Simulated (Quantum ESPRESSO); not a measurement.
# CrTe2: magnetism against volume, part 2 of 2

Wanted: the trend of the moments of CrTe2 with volume.

Quantum ESPRESSO 7.5; PBE with U = 3.5 eV on Cr d (ortho-atomic projectors); plane waves with GBRV 1.5 PBE potentials, no spin-orbit coupling.

So far, absolute magnetization (μB): step 2 (volume 0.92, ferro +) 4.10.

## Step 4: Volume 0.92, no spin polarisation

pw.in reads:

```
&CONTROL
  calculation = 'scf'
  prefix = 'pwscf'
  outdir = './tmp'
  pseudo_dir = './pseudo'
  disk_io = 'nowf'
  tprnfor = .true.
  tstress = .true.
/
&SYSTEM
  ibrav = 0
  nat = 3
  ntyp = 2
  ecutwfc = 40
  ecutrho = 280
  nbnd = 20
  occupations = 'smearing'
  smearing = 'fd'
  degauss = 0.00367493
/
&ELECTRONS
  conv_thr = 6d-09
  electron_maxstep = 150
  mixing_beta = 0.3
/
ATOMIC_SPECIES
Cr     51.9961 cr_pbe_v1.5.uspp.F.UPF
Te    127.6000 te_pbe_v1.uspp.F.UPF
CELL_PARAMETERS angstrom
   3.7573631101    0.0000000000    0.0000000000
  -1.8786815551    3.2539719047    0.0000000000
   0.0000000000    0.0000000000    6.0296161817
ATOMIC_POSITIONS crystal
Cr      0.0000000000    0.0000000000    0.5000000000
Te      0.3333333300    0.6666666700    0.2521245300
Te      0.6666666700    0.3333333300    0.7478754700
K_POINTS automatic
6 6 6 0 0 0
HUBBARD {ortho-atomic}
U Cr-3d 3.5000
```

Started as:

```sh
$ OMP_NUM_THREADS=1 mpirun -n 2 pw.x -nk 2 -in pw.in > pw.out
```

The program printed:

```text
     [... lines left out ...]
Program PWSCF v.7.5 starts
     [... lines left out ...]
     number of atoms/cell      =            3
     [... lines left out ...]
     number of electrons       =        26.00
     number of Kohn-Sham states=           20
     kinetic-energy cutoff     =      40.0000  Ry
     charge density cutoff     =     280.0000  Ry
     scf convergence threshold =      6.0E-09
     [... lines left out ...]
     12 Sym. Ops., with inversion, found
     [... lines left out ...]
     number of k points=    34  Fermi-Dirac smearing, width (Ry)=  0.0037
     [... lines left out ...]
     iteration # 15     ecut=    40.00 Ry     beta= 0.30
     [... lines left out ...]
     Tr[ns(  1)] =   4.78390
     [... lines left out ...]
     the Fermi energy is     8.7660 ev
!    total energy              =    -228.15179214 Ry
     estimated scf accuracy    <          5.1E-09 Ry
     smearing contrib. (-TS)   =      -0.00255900 Ry
     [... lines left out ...]
     convergence has been achieved in  15 iterations
     [... lines left out ...]
     Total force =     0.039936     Total SCF correction =     0.000048
     [... lines left out ...]
          total   stress  (Ry/bohr**3)                   (kbar)     P=        8.74
     [... lines left out ...]
```

It took 15 s on 2 MPI ranks of Intel Xeon 6975P-C (Granite Rapids), shared host; peak memory 0.26 GiB; 30 s of CPU time.

Read from the output:

```
smearing term TS : 0.03482 eV
pressure         : 0.8737 GPa
final state      : non-magnetic (no spin polarisation)
```

## Step 5: Volume 1.08, ferro +

Changes to pw.in since step 4:

```diff
@@ -15,3 +15,3 @@
   ecutrho = 280
-  nbnd = 20
+  nbnd = 22
   occupations = 'smearing'
@@ -19,2 +19,5 @@
   degauss = 0.00367493
+  nspin = 2
+  starting_magnetization(1) = 0.2143
+  starting_magnetization(2) = 0
 /
@@ -29,5 +32,5 @@
 CELL_PARAMETERS angstrom
-   3.7573631101    0.0000000000    0.0000000000
-  -1.8786815551    3.2539719047    0.0000000000
-   0.0000000000    0.0000000000    6.0296161817
+   3.9636485849    0.0000000000    0.0000000000
+  -1.9818242925    3.4326203663    0.0000000000
+   0.0000000000    0.0000000000    6.3606521238
 ATOMIC_POSITIONS crystal
```

The program printed:

```text
     [... lines left out ...]
Program PWSCF v.7.5 starts
     [... lines left out ...]
     number of atoms/cell      =            3
     [... lines left out ...]
     number of electrons       =        26.00
     number of Kohn-Sham states=           22
     kinetic-energy cutoff     =      40.0000  Ry
     charge density cutoff     =     280.0000  Ry
     scf convergence threshold =      6.0E-09
     [... lines left out ...]
     12 Sym. Ops., with inversion, found
     [... lines left out ...]
     number of k points=    34  Fermi-Dirac smearing, width (Ry)=  0.0037
     [... lines left out ...]
     iteration # 12     ecut=    40.00 Ry     beta= 0.30
     [... lines left out ...]
     Magnetic moment per site  (integrated on atomic sphere of radius R)
     atom   1 (R=0.289)  charge= 12.5456  magn=  3.5074
     atom   2 (R=0.289)  charge=  3.3128  magn= -0.2533
     atom   3 (R=0.289)  charge=  3.3128  magn= -0.2533
     [... lines left out ...]
     Tr[ns(  1)] (up, down, total) =   4.15424  0.37898  4.53322
     [... lines left out ...]
     the Fermi energy is     6.2615 ev
!    total energy              =    -228.38889781 Ry
     estimated scf accuracy    <          5.6E-09 Ry
     smearing contrib. (-TS)   =      -0.00073499 Ry
     [... lines left out ...]
     total magnetization       =     2.94 Bohr mag/cell
     absolute magnetization    =     4.63 Bohr mag/cell
     convergence has been achieved in  12 iterations
     [... lines left out ...]
     Total force =     0.003410     Total SCF correction =     0.000036
     [... lines left out ...]
          total   stress  (Ry/bohr**3)                   (kbar)     P=       -4.70
     [... lines left out ...]
```

Run time: 28 s. Hardware: 2 MPI ranks; peak memory 0.27 GiB.

Read from the output:

```
smearing term TS       : 0.01000 eV
pressure               : -0.4698 GPa
magnetization          : 2.936 μB
absolute magnetization : 4.627 μB
final state            : ferromagnetic
largest moment         : 3.507 μB
```

## Step 6: An input with a fault

One input was spoiled on purpose, to see how the program answers.

Changes to pw.in since step 5:

```diff
@@ -11,3 +11,3 @@
   ibrav = 0
-  nat = 3
+  nat = 4
   ntyp = 2
@@ -25,3 +25,3 @@
   conv_thr = 6d-09
-  electron_maxstep = 150
+  electron_maxstep = 50
   mixing_beta = 0.3
@@ -32,5 +32,5 @@
 CELL_PARAMETERS angstrom
-   3.9636485849    0.0000000000    0.0000000000
-  -1.9818242925    3.4326203663    0.0000000000
-   0.0000000000    0.0000000000    6.3606521238
+   3.8632595901    0.0000000000    0.0000000000
+  -1.9316297951    3.3456809465    0.0000000000
+   0.0000000000    0.0000000000    6.1995532122
 ATOMIC_POSITIONS crystal
```

The program printed:

```text
     [... lines left out ...]
Program PWSCF v.7.5 starts
     Error in routine read_cards (4):
     wrong number of columns in ATOMIC_POSITIONS
 %%%%%%%%%%%%%%%%%%%%%%%%%%%%%%%%%%%%%%%%%%%%%%%%%%%%%%%%%%%%%%%%%%%%%%%%%%%%%%
     stopping ...
```

It took 0.68 s on 2 MPI ranks; peak memory 0.05 GiB.

The input was rejected at the start.

The program's message: “read_cards (4): wrong number of columns in ATOMIC_POSITIONS”

The fault put into the input: a wrong number of atoms.

## Step 7: The series

The runs not shown differ from these in the moved quantity alone.

States, by row:

| volume | ferro + | antiferro q=(0,1/2,1/2) +- | no spin polarisation |
| --- | --- | --- | --- |
| 0.92 | ferromagnetic | antiferromagnetic | non-magnetic |
| 0.96 | ferromagnetic | antiferromagnetic | non-magnetic |
| 1 | ferromagnetic | antiferromagnetic | non-magnetic |
| 1.04 | ferromagnetic | antiferromagnetic | non-magnetic |
| 1.08 | ferromagnetic | antiferromagnetic | non-magnetic |

Largest site moment against volume:

| volume (factor) | ferro + (μB) | antiferro q=(0,1/2,1/2) +- (μB) |
| --- | --- | --- |
| 0.9200 | 3.20 | 3.13 |
| 0.9600 | 3.29 | 3.22 |
| 1.0000 | 3.36 | 3.30 |
| 1.0400 | 3.44 | 3.38 |
| 1.0800 | 3.51 | 3.46 |

The energy less that of the parallel start by volume; values in meV a seeded atom:

| volume (factor) | antiferro q=(0,1/2,1/2) +- | no spin polarisation |
| --- | --- | --- |
| 0.9200 | 82.9 | 2902 |
| 0.9600 | 84.2 | 3080 |
| 1.0000 | 85.1 | 3248 |
| 1.0400 | 85.8 | 3407 |
| 1.0800 | 86.5 | 3558 |

The energy over the lowest by volume; values in meV an atom:

| volume (factor) | ferro + | antiferro q=(0,1/2,1/2) +- | no spin polarisation |
| --- | --- | --- | --- |
| 0.9200 | 108 | 136 | 1075 |
| 0.9600 | 53.3 | 81.4 | 1080 |
| 1.0000 | 19.7 | 48.0 | 1102 |
| 1.0400 | 3.01 | 31.6 | 1139 |
| 1.0800 | 0 | 28.8 | 1186 |

## Step 8: Summary of results

```json
{
 "moment, parallel start": "3.20 to 3.51 μB",
 "states met from these starts": "antiferromagnetic and ferromagnetic"
}
```

In words: The moment of the parallel start goes from 3.20 μB at 0.92 to 3.51 μB at 1.08. The net moment of the cell goes from 2.9 to 2.94 μB. The radius of the spheres follows the nearest distance, so part of the change of the site moments is the spheres'. The largest moment of the start antiferro q=(0,1/2,1/2) +- lies between 3.13 and 3.46 μB. The start antiferro q=(0,1/2,1/2) +- lies over the parallel one at every finished point, by 82.9 to 86.5 meV a seeded atom. Degenerate orbitals of a corrected shell are partly filled. Whether a state of lower symmetry lies under this one was not tested; under a U it often does.

[Logs and program files are shortened in this print: banners, set-up blocks, solver, clock and traceback lines can be left out without a mark of their own.]

[Logs are printed without paths, hosts, clocks, repeated set-up lines and the standing remarks that a program may print on its own settings, such as how far it seeks lower states.]

[Hosts, paths, dates, database ids (printed as entryN), source tags and the programs' standing remarks are cut or masked in the printed files.]

[Where a cell is said to come from a database of computed structures, the database is the Materials Project.]
